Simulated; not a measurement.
# Molecular dynamics of ThTi2O6 (C2/m) (108 atoms), part 2 of 2

How do the atoms of ThTi2O6 (C2/m) (108 atoms) move, and what local order do they keep?

Kohn-Sham DFT, PBE, PAW (set soft_2), plane waves.

The cell: 12 Th, 24 Ti and 72 O. Only the Γ point is sampled, in a cell whose shortest periodic width is 9 Å. Spin–orbit coupling is left out.

So far. Step 3 (Dynamics at 300 K): Over the second half of 150 fs the temperature averages 293 K with swings of 48 K r.m.s. The conserved energy stays within 0.086 meV/atom, peak to peak. From first frame to last O has the largest mean square displacement, 0.022 Å² at the end; the farthest move is 0.32 Å. The run spans 0.15 ps, too short for its means to be equilibrium values.

## 5. Single point at the last frame

The last frame is solved once more, with the analyses that the dynamics left out.

File input.yaml:

```yaml
crystal:
  lattice:
    - [9.822, 0.0, 0.0]
    - [0.0, 11.472, 0.0]
    - [-6.78784, 0.0, 12.32665]
  atoms:
    - { symbol: Th, position: [0.00085, 0.99801, 0.999] }
    - { symbol: Th, position: [0.49029, 0.16969, 0.99472] }
    - { symbol: Ti, position: [0.82226, 0.99784, 0.19662] }
    - { symbol: Ti, position: [0.17995, 0.99501, 0.30394] }
    - { symbol: Ti, position: [0.32228, 0.16986, 0.20257] }
    - { symbol: Ti, position: [0.67339, 0.16697, 0.30005] }
    - { symbol: O, position: [0.79349, 0.16424, 0.20109] }
    - { symbol: O, position: [0.20444, 0.16543, 0.29679] }
    - { symbol: O, position: [0.29199, 0.99731, 0.20386] }
    - { symbol: O, position: [0.70031, 0.0009, 0.2998] }
    - { symbol: O, position: [0.98374, 0.99557, 0.15942] }
    - { symbol: O, position: [0.02042, 0.97903, 0.34561] }
    - { symbol: O, position: [0.48482, 0.16619, 0.15711] }
    - { symbol: O, position: [0.53051, 0.15804, 0.34983] }
    - { symbol: O, position: [0.64769, 0.00783, 0.0528] }
    - { symbol: O, position: [0.35119, 0.99713, 0.44772] }
    - { symbol: O, position: [0.16851, 0.16054, 0.05181] }
    - { symbol: O, position: [0.85002, 0.17108, 0.44983] }
    - { symbol: Th, position: [0.99736, 0.00348, 0.49836] }
    - { symbol: Th, position: [0.5127, 0.161, 0.50192] }
    - { symbol: Ti, position: [0.82643, 0.99838, 0.70371] }
    - { symbol: Ti, position: [0.17536, 0.99989, 0.80176] }
    - { symbol: Ti, position: [0.32174, 0.1658, 0.69861] }
    - { symbol: Ti, position: [0.67508, 0.16939, 0.80163] }
    - { symbol: O, position: [0.78194, 0.16581, 0.69853] }
    - { symbol: O, position: [0.2116, 0.17205, 0.80402] }
    - { symbol: O, position: [0.28115, 0.00123, 0.70353] }
    - { symbol: O, position: [0.73627, 0.99719, 0.81086] }
    - { symbol: O, position: [0.98027, 0.00528, 0.66188] }
    - { symbol: O, position: [0.02346, 0.99954, 0.84777] }
    - { symbol: O, position: [0.48044, 0.16806, 0.66006] }
    - { symbol: O, position: [0.53009, 0.15555, 0.85119] }
    - { symbol: O, position: [0.65725, 0.00533, 0.5497] }
    - { symbol: O, position: [0.34799, 0.00355, 0.94274] }
    - { symbol: O, position: [0.15671, 0.17061, 0.55516] }
    - { symbol: O, position: [0.85181, 0.16041, 0.94824] }
    - { symbol: Th, position: [0.00598, 0.33604, 0.99737] }
    - { symbol: Th, position: [0.4897, 0.50253, 0.00486] }
    - { symbol: Ti, position: [0.81996, 0.33403, 0.19357] }
    - { symbol: Ti, position: [0.1664, 0.33198, 0.30097] }
    - { symbol: Ti, position: [0.32354, 0.50128, 0.20165] }
    - { symbol: Ti, position: [0.67658, 0.5016, 0.30963] }
    - { symbol: O, position: [0.78719, 0.50196, 0.20195] }
    - { symbol: O, position: [0.22021, 0.49687, 0.31454] }
    - { symbol: O, position: [0.28371, 0.33676, 0.19533] }
    - { symbol: O, position: [0.71686, 0.33912, 0.3053] }
    - { symbol: O, position: [0.96691, 0.33496, 0.14963] }
    - { symbol: O, position: [0.01724, 0.33101, 0.34094] }
    - { symbol: O, position: [0.48777, 0.51499, 0.16311] }
    - { symbol: O, position: [0.522, 0.5025, 0.35221] }
    - { symbol: O, position: [0.63632, 0.33632, 0.05088] }
    - { symbol: O, position: [0.3435, 0.32394, 0.44078] }
    - { symbol: O, position: [0.16792, 0.49768, 0.05273] }
    - { symbol: O, position: [0.85224, 0.51006, 0.45799] }
    - { symbol: Th, position: [0.98722, 0.33746, 0.49383] }
    - { symbol: Th, position: [0.48953, 0.49328, 0.50104] }
    - { symbol: Ti, position: [0.82382, 0.33553, 0.69746] }
    - { symbol: Ti, position: [0.17395, 0.33555, 0.80576] }
    - { symbol: Ti, position: [0.33126, 0.49667, 0.70536] }
    - { symbol: Ti, position: [0.67781, 0.50034, 0.80494] }
    - { symbol: O, position: [0.80052, 0.49962, 0.71637] }
    - { symbol: O, position: [0.21431, 0.50385, 0.80281] }
    - { symbol: O, position: [0.2941, 0.33208, 0.70901] }
    - { symbol: O, position: [0.70782, 0.32957, 0.80304] }
    - { symbol: O, position: [0.97838, 0.34329, 0.6567] }
    - { symbol: O, position: [0.00864, 0.33666, 0.84559] }
    - { symbol: O, position: [0.48104, 0.49381, 0.65947] }
    - { symbol: O, position: [0.52199, 0.50493, 0.84823] }
    - { symbol: O, position: [0.65966, 0.33444, 0.55015] }
    - { symbol: O, position: [0.32574, 0.3313, 0.95241] }
    - { symbol: O, position: [0.1576, 0.4979, 0.55811] }
    - { symbol: O, position: [0.85994, 0.49666, 0.95484] }
    - { symbol: Th, position: [0.00485, 0.66641, 0.99834] }
    - { symbol: Th, position: [0.50226, 0.83419, 0.99512] }
    - { symbol: Ti, position: [0.82456, 0.66053, 0.1968] }
    - { symbol: Ti, position: [0.17845, 0.67367, 0.3044] }
    - { symbol: Ti, position: [0.32504, 0.83489, 0.19259] }
    - { symbol: Ti, position: [0.68444, 0.83323, 0.29572] }
    [... 24 atom lines left out ...]
    - { symbol: O, position: [0.48222, 0.84581, 0.65342] }
    - { symbol: O, position: [0.51955, 0.84618, 0.84407] }
    - { symbol: O, position: [0.6567, 0.65328, 0.5554] }
    - { symbol: O, position: [0.3316, 0.68008, 0.95081] }
    - { symbol: O, position: [0.14933, 0.83893, 0.5514] }
    - { symbol: O, position: [0.84295, 0.8251, 0.94809] }
kpoints:
  mp_grid: { grid: [1, 1, 1] }
hamiltonian:
  xc: pbe
scf:
  occupations: { method: gaussian, width: 0.05 }
output:
  forces: true
  stress: true
  populations: true
  dos:
    method: { smearing: { sigma: 0.08 } }
    de: 0.1
    projected: { site_lists: { O: [O], Th: [Th], Ti: [Ti] } }
  eigenvalues: true
  write_density: true
  write_potential: true
  volumetric_format: npy
```

Command:

```console
$ dft run input.yaml --threads 4 --pin off --max-ram 8192MiB --backend cpu --events-out ev --progress --plain --runs-dir out
```

Run time: 51 s. Hardware: 4 threads of Arm Neoverse V1, shared host; peak memory 2.3 GiB.

Read from the output:

```
free energy                                      : -259828.5358 eV
free energy per atom                             : -2405.8198 eV/atom
SCF cycles                                       : 11
pressure                                         : 2.2 GPa
r.m.s. force component                           : 0.6799 eV/Å
longest force                                    : 2.382 eV/Å
Fermi energy                                     : 9.833 eV
gap (highest filled to lowest empty level) : 2.689 eV
spilling of the projection                       : 0.003174
```

Neighbours are counted within 2.64 Å (O-Ti), 3.18 Å (O-Th), the cutoffs taken from the dynamics.

Length of the force by element and coordination:

```csv
element,coordination,atoms,mean length of the force (eV/Å),spread,least,most
O,all,72,1.06,0.422,0.156,2.25
O,3,48,0.999,0.453,0.156,2.25
O,4,24,1.18,0.316,0.456,1.71
Th,all,12,1.02,0.420,0.425,2.00
Ti,all,24,1.24,0.430,0.518,2.38
```

Löwdin charges by element and coordination (they lack the spilled electrons, 0.025 e an atom on average):

```csv
element,coordination,atoms,mean charge (e),spread,least,most
O,all,72,-0.594,0.0552,-0.690,-0.503
O,3,48,-0.559,0.0266,-0.616,-0.503
O,4,24,-0.665,0.0135,-0.690,-0.628
Th,all,12,1.11,0.0188,1.09,1.16
Ti,all,24,1.34,0.007,1.32,1.35
```

States in the cell by windows of 1 eV, zero at the Fermi level; the larger projections on atomic orbitals stand beside the total:

```csv
from (eV),to (eV),total,O p,Ti d
-10,-7,0.0,0.0,0.0
-7,-6,0.1,0.1,0.0
-6,-5,64.1,44.6,11.5
-5,-4,111.9,80.7,19.8
-4,-3,79.4,61.7,8.8
-3,-2,117.9,101.1,6.5
-2,-1,58.8,51.7,1.7
-1,1,0.0,0.0,0.0
1,2,39.1,4.2,32.9
2,3,104.9,16.3,81.9
3,4,31.4,3.3,17.4
```

The curve was stored every 0.10 eV, coarse against its broadening of 0.08 eV, so these counts are rough.

Between -26 and -10 eV lie 216 more states.

The stored curve holds about 648 of the 864 electrons; the rest, give or take the few that broadening carries across the Fermi level, lie in deeper levels below its range.

The levels nearest the highest filled one (over half full), pooled over k-points and spins:

```csv
level less the highest filled one (eV),occupation
-0.106,2
-0.0917,2
-0.0786,2
-0.0417,2
-0.0112,2
0,2
2.69,0
2.89,0
2.91,0
3.00,0
3.07,0
3.09,0
```

Valence density in the ac plane at fractional y = 0.156, with atoms of Th and Ti and O within 0.2 Å of it. It is the smooth field of the valence electrons, not physical close to the nuclei.

Values in e/Å³, 13 rows by 16 columns, each cell a mean:
```
0.1 0.2 0.2 0.1 0.0 0.2 1.2 1.2 1.1 0.6 0.1 0.1 0.9 4.5 3.2 0.4
0.0 0.0 0.1 0.5 0.6 0.3 0.3 0.9 4.0 2.6 0.6 1.1 1.0 1.0 0.3 0.0
0.0 0.1 1.6 4.5 1.8 0.3 0.3 1.2 2.3 1.4 6.1 5.6 0.8 0.2 0.1 0.0
0.0 0.1 0.4 0.5 2.7 6.1 2.3 0.8 1.3 0.8 1.0 1.0 3.7 2.5 0.3 0.0
0.0 0.1 0.2 0.7 2.7 2.4 1.2 4.3 2.7 0.3 0.2 1.1 2.0 0.5 0.0 0.0
0.1 0.9 4.1 2.5 0.3 0.1 0.3 0.7 1.0 1.1 0.4 0.1 0.0 0.0 0.1 0.1
0.2 0.8 1.2 0.3 0.0 0.1 0.7 1.4 1.0 1.2 0.3 0.0 0.2 1.9 2.1 0.4
0.0 0.0 0.0 0.0 0.1 0.1 0.5 0.9 1.4 1.2 0.3 0.2 1.2 3.2 1.3 0.1
0.0 0.1 0.6 2.6 1.5 0.2 0.2 1.5 5.0 2.5 3.0 4.3 0.9 0.2 0.1 0.0
0.0 0.2 2.0 3.1 1.2 2.3 1.3 0.5 0.5 1.3 4.6 2.6 1.0 1.4 0.4 0.1
0.0 0.1 0.1 0.4 4.2 6.0 1.6 2.8 3.3 0.7 0.2 1.0 4.3 2.7 0.3 0.0
0.0 0.1 1.1 1.8 0.7 0.2 0.7 2.4 1.2 0.3 0.2 0.2 0.2 0.1 0.0 0.0
0.1 1.0 4.2 2.4 0.2 0.1 0.5 1.1 1.2 1.2 0.2 0.0 0.0 0.2 0.4 0.2
```
Columns run along a (9.8 Å), rows up along c (14.1 Å). Atoms in or near the plane, at fractional coordinates: Th at (0.49, 0.99), Ti at (0.32, 0.20), Ti at (0.67, 0.30), O at (0.79, 0.20), O at (0.20, 0.30), O at (0.48, 0.16), O at (0.53, 0.35), O at (0.17, 0.05), O at (0.85, 0.45), Th at (0.51, 0.50), Ti at (0.32, 0.70), Ti at (0.68, 0.80), O at (0.78, 0.70), O at (0.21, 0.80) and more.

Electrostatic potential energy in the ac plane at fractional y = 0.156, with atoms of Th and Ti and O within 0.2 Å of it. With pseudopotentials it is smooth inside the atoms' cores, unlike the true potential.

Values in eV, 13 rows by 16 columns, each cell a mean:
```
 13  14  15  15  13   5 -26 -41 -29  -1  12  14   6 -27 -19  11
 15  15  15  10   8  10   5   0 -23 -13   4  -4  -1   3  12  14
 15  14  -3 -29  -6   7   6   0  -9  -9 -27 -26  -3  11  14  15
 15  15  11   4 -13 -26 -16   2  -2   0  -3  -1 -21 -12  13  15
 15  14  11   0 -16 -11  -2 -27 -13   9  11   3  -5  10  15  15
 13   5 -24 -13  12  13  10  -4 -22 -24  -1  11  14  15  15  14
 12   7   3  13  14  10  -9 -44 -47 -31   3  13  13  -3  -7  11
 13  15  15  15  13   9  -2 -14 -12  -1  12  11   1 -17   1  13
 15  15   9 -11  -1  12  11  -4 -32 -15 -14 -22  -6  10  14  15
 15  14  -7 -16  -3 -11  -9   6   7  -9 -22 -12  -1  -1  13  15
 15  15  12   1 -24 -26  -8 -14 -20   7  10   3 -27 -11  14  15
 14  13   3  -7   3   9   7 -11  -4   4   9  12  14  15  15  15
 12   4 -26  -9  13  12  -2 -31 -43 -27   5  13  15  14  11  13
```
Columns run along a (9.8 Å; values clipped at the 3rd and 97th percentile), rows up along c (14.1 Å). Atoms in or near the plane, at fractional coordinates: Th at (0.49, 0.99), Ti at (0.32, 0.20), Ti at (0.67, 0.30), O at (0.79, 0.20), O at (0.20, 0.30), O at (0.48, 0.16), O at (0.53, 0.35), O at (0.17, 0.05), O at (0.85, 0.45), Th at (0.51, 0.50), Ti at (0.32, 0.70), Ti at (0.68, 0.80), O at (0.78, 0.70), O at (0.21, 0.80) and more.

Mean Löwdin charges: O -0.59, Th +1.11, Ti +1.34 e (they miss 0.32 % of the electrons, so they add up to more than the cell's charge). The largest share in the top eV of filled states is O p (88 % of the projected weight), and in the lowest eV of empty states Ti d (83 % of the projected weight).

Local excerpt of 10 atoms (numbers count through the whole input) about Ti78, which bears the longest force; x, y, z are measured from there.

```csv
atom,x,y,z,distance (Å),bonds,Löwdin charge (e),Fx,Fy,Fz (eV/Å)
Ti78,0.00,0.00,0.00,0.00,6,1.34,-2.15,0.02,1.02
O82,0.26,-1.86,0.10,1.88,4,-0.66,0.97,-0.78,-0.54
O10,0.13,1.92,0.05,1.93,4,-0.65,1.58,0.33,-0.53
O90,0.59,0.08,1.85,1.94,3,-0.53,-0.55,-0.48,-0.88
O86,-1.94,-0.13,0.51,2.01,3,-0.62,0.97,0.21,-0.03
O79,1.68,0.01,-1.26,2.10,4,-0.67,-1.28,-0.40,0.56
O85,-1.05,0.07,-1.87,2.14,3,-0.58,-0.29,-0.07,1.03
Ti3,2.03,1.89,-1.22,3.03,6,1.34,1.18,0.57,-0.98
Ti75,2.05,-1.98,-1.22,3.10,6,1.33,0.37,0.55,-0.41
Ti77,-2.83,0.02,-1.27,3.10,6,1.34,1.12,-0.07,0.70
```

The column of bonds counts only the pairs O-Ti within 2.64 Å, O-Th within 3.18 Å; other neighbours, such as metal atoms beside each other in a compound, aren't counted, and periodic images can show an atom twice.

## 6. Results

| Item | Value |
| --- | --- |
| mean temperature, second half | 293.5 K |
| temperature swing, second half | 48.25 K |
| mean pressure, second half | 3.492 GPa |
| slope of the conserved energy against time, by least squares | -0.0121 meV/atom/ps |
| free energy per atom | -2405.8198 eV/atom |
| density | 6.08 g/cm³ |
| pressure | 2.2 GPa |
| r.m.s. force component | 0.6799 eV/Å |
| gap (highest filled to lowest empty level) | 2.689 eV |
| wall time of the 3 DFT runs | 39 min |

Over the second half of 150 fs the temperature averages 293 K with swings of 48 K r.m.s. The conserved energy stays within 0.086 meV/atom, peak to peak. The run spans 0.15 ps, too short for its means to be equilibrium values. Counting bonds as in the table, 67 % of O atoms have 3, all Th atoms have 8 and all Ti atoms have 6 bonded neighbours. The highest filled and lowest empty levels differ by 2.69 eV at Γ alone; the mesh holds the band edges only if they fold onto it, so the gap at this level can be narrower or closed.

Caveats: The stress is far from hydrostatic: its diagonal is 0.8, 4.6, 1.2 GPa, compression counted positive. The pressure of 2.2 GPa is that of one thermal frame at a volume set beforehand, without the kinetic term.

[Logs are printed without paths, hosts, clocks, repeated set-up lines and the standing remarks that a program may print on its own settings, such as how far it seeks lower states.]

[Hosts, paths, dates, database ids (printed as entryN), source tags and the programs' standing remarks are cut or masked in the printed files.]
